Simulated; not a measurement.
**CeIn3: how far a computed U hangs on its recipe**

Aim: a Hubbard U for Ce in CeIn3 from linear response, and how it converges.

Method: functionals named at each step; plane waves, U on orthogonalised atomic orbitals unless named otherwise, collinear spin, no spin–orbit coupling.

Most raw output is cut from this account.

In doubt: a part-filled 4f shell, where there is one, can sit in one of many states, so energies may not be the lowest and differences between runs may mislead; too few empty bands were carried (steps 4, 5, 7, 8, 9, 10, 11), so the values of those runs are not to be relied on.

## 1. Starting point

It takes space group Pm-3m (No. 221, cubic). The conventional cell has a = 4.691 Å, b = 4.691 Å, c = 4.691 Å, α = 90.00°, β = 90.00°, γ = 90.00°. Ce has 12 In at 3.32 Å nearest. Nearest to In lie 4 Ce at 3.32 Å and 8 In at 3.32 Å. Farther neighbours are not listed.

As a file:

```cif
data_structure
_symmetry_space_group_name_H-M 'Pm-3m'
_symmetry_Int_Tables_number 221
_cell_length_a 4.6907
_cell_length_b 4.6907
_cell_length_c 4.6907
_cell_angle_alpha 90.000
_cell_angle_beta 90.000
_cell_angle_gamma 90.000
_cell_volume 103.21
loop_
_atom_site_label
_atom_site_type_symbol
_atom_site_symmetry_multiplicity
_atom_site_Wyckoff_symbol
_atom_site_fract_x
_atom_site_fract_y
_atom_site_fract_z
_atom_site_occupancy
Ce1 Ce 1 a 0.00000 0.00000 0.00000 1
In1 In 3 c 0.00000 0.50000 0.50000 1
```

Open 4f shells have many stationary orbital fillings and no spin–orbit coupling acts here, so energy differences of a few meV can stem from the filling and not from the order.

## 2. Choosing the state

The response depends on the magnetic state, so a state is chosen first, with a typed U.

3 starts were run under PBE with U = 6.12 eV on Ce f, ortho-atomic projectors; the lowest per atom is taken, and its run is shown. Energies are taken at zero occupation width.

Input file input.yaml:

```yaml
crystal:
  lattice:
    - [4.69074, 0.0, 0.0]
    - [0.0, 4.69074, 0.0]
    - [0.0, 0.0, 4.69074]
  atoms:
    - { symbol: Ce, position: [0.0, 0.0, 0.0], spin: 1.0 }
    - { symbol: In, position: [0.0, 0.5, 0.5] }
    - { symbol: In, position: [0.5, 0.0, 0.5] }
    - { symbol: In, position: [0.5, 0.5, 0.0] }
magnetization:
  spin_polarized: true
kpoints:
  mp_grid: { grid: [8, 8, 8] }
hamiltonian:
  xc: pbe
  hubbard:
    sites: [{ species: Ce, l: f, u_eff: 6.12 }]
    projectors: ortho-atomic
scf:
  occupations: { method: fermi_dirac, width: 0.1 }
output:
  eigenvalues: true
```

Launch:

```bash
$ dft run input.yaml --threads 4 --pin off --max-ram 8192MiB --backend cpu --events-out ev --progress --plain --runs-dir out
```

It took 25 s on 4 threads of Arm Neoverse V1, shared host; peak memory 0.77 GiB.

```csv
start,atoms,final state,energy (meV an atom)
parallel +,4,ferromagnetic,0.0
"compensated q=(1/2,1/2,1/2) +−",8,antiferromagnetic,2.0
"compensated q=(0,1/2,1/2) +−",8,antiferromagnetic,1.3
```

Spin moment in the sphere by atom:

```csv
atom,spin moment in the sphere (μB)
Ce1,0.999
In2,-0.001
In3,-0.007
In4,-0.001
```

Spin density of the compensated q=(1/2,1/2,1/2) +− start:

Spin density in the ac plane at fractional y = 0.000, with atoms of Ce and In within 0.2 Å of it.

Ten even steps from '_' (-1.4 e/Å³) to '@' (1.5 e/Å³), each cell a mean:
```
@@%%**++================::__..--==============++++**
******++++================------================++++
++++++++++++====================================++++
++++====++++==================++==================++
====================================================
====================================================
====================================================
====================================================
====================================================
====================================================
====================================================
====================================================
====================================================
====================++==================++++======++
++++====================================++++++====++
++++++====================================++++++++++
##++++================::..::================++++##%%
@@**++================--____--================++**@@
```
Columns run along a (9.4 Å), rows up along c (6.6 Å). Atoms in or near the plane, at fractional coordinates: Ce at (0.00, 0.00), Ce at (0.50, 0.00), In at (0.00, 0.50), In at (0.50, 0.50).

## 3. PBE

A run without U, to see what the plain functional makes of this start.

input.yaml, the sections that differ from step 2:

```yaml
crystal:
  lattice:
    - [4.69074, 0.0, 0.0]
    - [0.0, 4.69074, 0.0]
    - [0.0, 0.0, 4.69074]
  atoms:
    - { symbol: Ce, position: [0.0, 0.0, 0.0], spin: 1.1 }
    - { symbol: In, position: [0.0, 0.5, 0.5] }
    - { symbol: In, position: [0.5, 0.0, 0.5] }
    - { symbol: In, position: [0.5, 0.5, 0.0] }
kpoints:
  mp_grid: { grid: [9, 9, 9] }
hamiltonian:
  xc: pbe
# magnetization, scf, output: as in step 2
```

The job ended after 8.4 s (4 threads; peak memory 0.56 GiB; 29 s of CPU time).

Numbers from this step:

* magnetization: 0.846 μB
* final state: ferromagnetic
* largest moment: 0.737 μB

## 4. PBE, one cell

The cheapest recipe shifts the site in the one cell.

Edit input.yaml of step 3 so:

```diff
@@ -13,5 +13,8 @@
 kpoints:
-  mp_grid: { grid: [9, 9, 9] }
+  mp_grid: { grid: [6, 6, 6] }
 hamiltonian:
   xc: pbe
+  hubbard:
+    sites: [{ species: Ce, l: f, u_eff: linear-response }]
+    projectors: ortho-atomic
 scf:
```

Wall time 2.3 min (4 threads); peak memory 1.4 GiB.

Bare and screened response, and U:

```csv
site,electrons,χ₀ (1/eV),χ (1/eV),U (eV)
Ce1,1.106,-1.114,-0.1696,5.00
```

For Ce1 the on-site elements alone give 1/χ₀ − 1/χ = 5.00 eV, the inverses of the full matrices 5.00 eV, and the program reports 5.00 eV. The state, moments and gap printed next belong to the closing SCF at this U.

Numbers from this step:

| Quantity | Value |
| --- | --- |
| magnetization | 1.006 μB |
| final state | ferromagnetic |
| largest moment | 0.994 μB |

U on Ce is 5.00 eV. All images of the site are shifted together here, so the value is not converged.

The run warns that the state on which the response was measured is in doubt.

## 5. PBE, q-mesh 2×2×2

A mesh of wavevectors stands for a supercell in which the shifted site is farther from its images.

Edit input.yaml of step 4 so:

```diff
@@ -19,2 +19,3 @@
     projectors: ortho-atomic
+    lr: { qmesh: [2, 2, 2] }
 scf:
```

Wall time 3 min (4 threads); peak memory 1.4 GiB.

Bare and screened response, and U:

```csv
site,electrons,χ₀ (1/eV),χ (1/eV),U (eV)
Ce1,1.106,-3.994,-0.1800,5.30
```

For Ce1 the on-site elements alone give 1/χ₀ − 1/χ = 5.31 eV, the inverses of the full matrices 5.25 eV, and the program reports 5.30 eV, after an interpolation towards a dense mesh that it makes on unshifted meshes and on single cells of several shells. The state, moments and gap printed next belong to the closing SCF at this U.

This step gave:

```
magnetization  : 1.007 μB
final state    : ferromagnetic
largest moment : 0.995 μB
```

U on Ce is 5.30 eV here against 5.00 eV (+6 %) in the run that differs in the way the response is sampled alone (PBE, one cell), at 1.3 times its CPU time. Only one of the two values carries the program's interpolation, which is part of the difference.

The run warns that the state on which the response was measured is in doubt.

## 6. PBE, one cell

This input is changed on purpose, to see how the response run answers a poor choice.

Edit input.yaml of step 5 so:

```diff
@@ -13,3 +13,3 @@
 kpoints:
-  mp_grid: { grid: [6, 6, 6] }
+  mp_grid: { grid: [8, 8, 8] }
 hamiltonian:
@@ -19,5 +19,6 @@
     projectors: ortho-atomic
-    lr: { qmesh: [2, 2, 2] }
+    lr: { max_cycles: 5 }
 scf:
   occupations: { method: fermi_dirac, width: 0.1 }
+  max_iter: 100
 output:
```

Wall time 0.06 s (4 threads); peak memory 0.079 GiB.

The input was rejected at the start.

The program's message: “Error: inconsistent input (hamiltonian.hubbard.lr, hamiltonian.hubbard.sites[].u_eff, hamiltonian.hubbard.v[].v): tol/max_cycles/mixing control the self-consistent fixed-point loop, which the one-shot …”

The fault put into the input: cycles asked of a one-shot U.

## 7. PBE, shifted q-mesh 2×2×2

A mesh of wavevectors stands for a supercell in which the shifted site is farther from its images; shifted off q = 0, it leaves out the wavevector at which all images move together.

Edit input.yaml of step 6 so:

```diff
@@ -19,6 +19,5 @@
     projectors: ortho-atomic
-    lr: { max_cycles: 5 }
+    lr: { qmesh: [2, 2, 2], qmesh_shift: [0.5, 0.5, 0.5] }
 scf:
   occupations: { method: fermi_dirac, width: 0.1 }
-  max_iter: 100
 output:
```

Run time: 5.1 min. Hardware: 4 threads; peak memory 2.6 GiB.

The response of each shell:

```csv
site,electrons,χ₀ (1/eV),χ (1/eV),U (eV)
Ce1,1.109,-4.348,-0.1799,5.33
```

For Ce1 the on-site elements alone give 1/χ₀ − 1/χ = 5.33 eV, the inverses of the full matrices 5.33 eV, and the program reports 5.33 eV. The state, moments and gap printed next belong to the closing SCF at this U.

This step gave:

```
magnetization  : 1.016 μB
final state    : ferromagnetic
largest moment : 0.996 μB
```

U on Ce is 5.33 eV here against 5.30 eV (+0.6 %) in the run that differs in the way the response is sampled and in its k-mesh (PBE, q-mesh 2×2×2), at 1.7 times its CPU time. Only one of the two values carries the program's interpolation, which is part of the difference.

The run warns that the state on which the response was measured is in doubt.

## 8. PBE, one cell, self-consistent

The one-shot value comes from a state without U, which may be far from the corrected one. Cycling feeds each U back until it stands.

input.yaml, the sections that differ from step 7:

```yaml
kpoints:
  mp_grid: { grid: [6, 6, 6] }
hamiltonian:
  xc: pbe
  hubbard:
    sites: [{ species: Ce, l: f, u_eff: self-consistent }]
    projectors: ortho-atomic
    lr: { max_cycles: 12 }
# crystal, magnetization, scf, output: as in step 7
```

Elapsed: 2.2 min, on 4 threads; peak memory 1.4 GiB.

U by cycle:

```csv
cycle,U put in (eV),largest change (eV)
1,0,5.0
2,5.00,0.18
3,5.18,0.011
4,5.20,6.7e-4
```

The response of each shell:

```csv
site,electrons,χ₀ (1/eV),χ (1/eV),U (eV)
Ce1,0.8955,-0.9655,-0.1605,5.20
```

For Ce1 the on-site elements alone give 1/χ₀ − 1/χ = 5.20 eV, the inverses of the full matrices 5.20 eV, and the program reports 5.20 eV. The state, moments and gap printed next belong to the closing SCF at this U.

Read from the output:

- magnetization: 1.007 μB
- final state: ferromagnetic
- largest moment: 0.995 μB

U on Ce is 5.20 eV here against 5.00 eV (+4 %) in the run that differs in self-consistency alone (PBE, one cell), at 0.99 times its CPU time. Both come from one cell, whose images are shifted too.

The run warns that the state on which the response was measured is in doubt.

## 9. PBE, q-mesh 2×2×2, atomic projectors

The orbitals on which electrons are counted define U, so another set of projectors gives another number.

Edit input.yaml of step 8 so:

```diff
@@ -17,5 +17,5 @@
   hubbard:
-    sites: [{ species: Ce, l: f, u_eff: self-consistent }]
-    projectors: ortho-atomic
-    lr: { max_cycles: 12 }
+    sites: [{ species: Ce, l: f, u_eff: linear-response }]
+    projectors: atomic
+    lr: { qmesh: [2, 2, 2] }
 scf:
```

Run time: 3.2 min. Hardware: 4 threads; peak memory 1.6 GiB; 12 min of CPU time.

The response of each shell:

```csv
site,electrons,χ₀ (1/eV),χ (1/eV),U (eV)
Ce1,1.217,-4.158,-0.2013,4.72
```

For Ce1 the on-site elements alone give 1/χ₀ − 1/χ = 4.73 eV, the inverses of the full matrices 4.68 eV, and the program reports 4.72 eV, after an interpolation towards a dense mesh that it makes on unshifted meshes and on single cells of several shells. The state, moments and gap printed next belong to the closing SCF at this U.

Read from the output:

```yaml
magnetization: 1.002 μB
final_state: ferromagnetic
largest_moment: 0.989 μB
```

U on Ce is 4.72 eV here against 5.30 eV (-11 %) in the run that differs in the projectors alone (PBE, q-mesh 2×2×2), at 1.0 times its CPU time.

The run warns that the state on which the response was measured is in doubt.

## 10. PBE, supercell ×2

An explicit supercell repeats the cell in place of a mesh of wavevectors.

Edit input.yaml of step 9 so:

```diff
@@ -18,4 +18,4 @@
     sites: [{ species: Ce, l: f, u_eff: linear-response }]
-    projectors: atomic
-    lr: { qmesh: [2, 2, 2] }
+    projectors: ortho-atomic
+    lr_supercell: 2
 scf:
```

Wall time 10 min (4 threads); peak memory 5.9 GiB; 40 min of CPU time.

The result:

```csv
site,electrons,U (eV)
Ce1,1.106,5.30
```

Read from the output:

```
magnetization  : 1.007 μB
final state    : ferromagnetic
largest moment : 0.995 μB
```

U on Ce is 5.30 eV here against 5.30 eV (+0.0 %) in the run that differs in the way the response is sampled alone (PBE, q-mesh 2×2×2), at 3.4 times its CPU time.

The run warns that the state on which the response was measured is in doubt.

## 11. PBE, q-mesh 2×2×2, self-consistent

Edit input.yaml of step 10 so:

```diff
@@ -17,5 +17,5 @@
   hubbard:
-    sites: [{ species: Ce, l: f, u_eff: linear-response }]
+    sites: [{ species: Ce, l: f, u_eff: self-consistent }]
     projectors: ortho-atomic
-    lr_supercell: 2
+    lr: { qmesh: [2, 2, 2], max_cycles: 10 }
 scf:
```

The job ended after 4.7 min (4 threads; peak memory 1.4 GiB; 18 min of CPU time).

U by cycle:

```csv
cycle,U put in (eV),largest change (eV)
1,0,5.3
2,5.30,0.030
3,5.33,9.9e-4
```

Site by site:

```csv
site,electrons,χ₀ (1/eV),χ (1/eV),U (eV)
Ce1,0.8892,-3.603,-0.1781,5.33
```

For Ce1 the on-site elements alone give 1/χ₀ − 1/χ = 5.34 eV, the inverses of the full matrices 5.27 eV, and the program reports 5.33 eV, after an interpolation towards a dense mesh that it makes on unshifted meshes and on single cells of several shells. The state, moments and gap printed next belong to the closing SCF at this U.

Numbers from this step:

```yaml
magnetization: 1.007 μB
final_state: ferromagnetic
largest_moment: 0.995 μB
```

U on Ce is 5.33 eV here against 5.20 eV (+3 %) in the run that differs in the way the response is sampled alone (PBE, one cell, self-consistent), at 2.1 times its CPU time. Only one of the two values carries the program's interpolation, which is part of the difference.

The run warns that the state on which the response was measured is in doubt.

## 12. Side by side

```csv
run,k-mesh,state of the response,U(Ce) (eV),largest moment at that U (μB),CPU time
PBE,9×9×9,-,0,0.74,29 s
"PBE, one cell",6×6×6,chosen order,5.00,0.99,8.7 min
"PBE, q-mesh 2×2×2",6×6×6,chosen order,5.30,0.99,12 min
"PBE, shifted q-mesh 2×2×2",8×8×8,chosen order,5.33,1.00,20 min
"PBE, one cell, self-consistent",6×6×6,chosen order,5.20,0.99,8.7 min
"PBE, q-mesh 2×2×2, atomic projectors",6×6×6,chosen order,4.72,0.99,12 min
"PBE, supercell ×2",6×6×6,chosen order,5.30,0.99,40 min
"PBE, q-mesh 2×2×2, self-consistent",6×6×6,chosen order,5.33,0.99,18 min
```

## 13. Outcome

```yaml
u_ce_one_shot_value_on_the_finest_mesh: 5.33 eV
u_ce_self_consistent_q_mesh_2x2x2: 5.33 eV
range_of_u_ce_over_these_recipes: 4.72 to 5.33 eV
```

What this shows: Linear response puts U for Ce in CeIn3 at 5.3 eV (PBE, shifted q-mesh 2×2×2), and the recipes tried spread from 4.7 to 5.3 eV. The cheapest one-shot value (PBE, one cell) is 5.00 eV and that on the finest mesh (PBE, shifted q-mesh 2×2×2) 5.33 eV, -6 % apart, at 2.3 times the CPU time. Iterating U to self-consistency took 3 cycles and ends at 5.33 eV, against 5.30 eV in one shot on the same sampling. Every run warned that its reference state is in doubt. The magnetic states on which the responses were measured: chosen order; 3 starts finished among the 3 run to choose the order. Open 4f shells have many stationary orbital fillings and no spin–orbit coupling acts here, so energy differences of a few meV can stem from the filling and not from the order.

2 further runs of the session are left out of this account and of its counts and ranges: runs hit by known faults of a program or its files, repeats, responses too ill-conditioned to give a U, cells squeezed past sense, harmless faults, or fits whose shells could not be counted again from the structure.

[Logs and program files are shortened in this print: banners, set-up blocks, solver, clock and traceback lines can be left out without a mark of their own.]

[Logs are printed without paths, hosts, clocks, repeated set-up lines and the standing remarks that a program may print on its own settings, such as how far it seeks lower states.]

[Hosts, paths, dates, database ids (printed as entryN), source tags and the programs' standing remarks are cut or masked in the printed files.]

[Where a cell is said to come from a database of computed structures, the database is the Materials Project.]
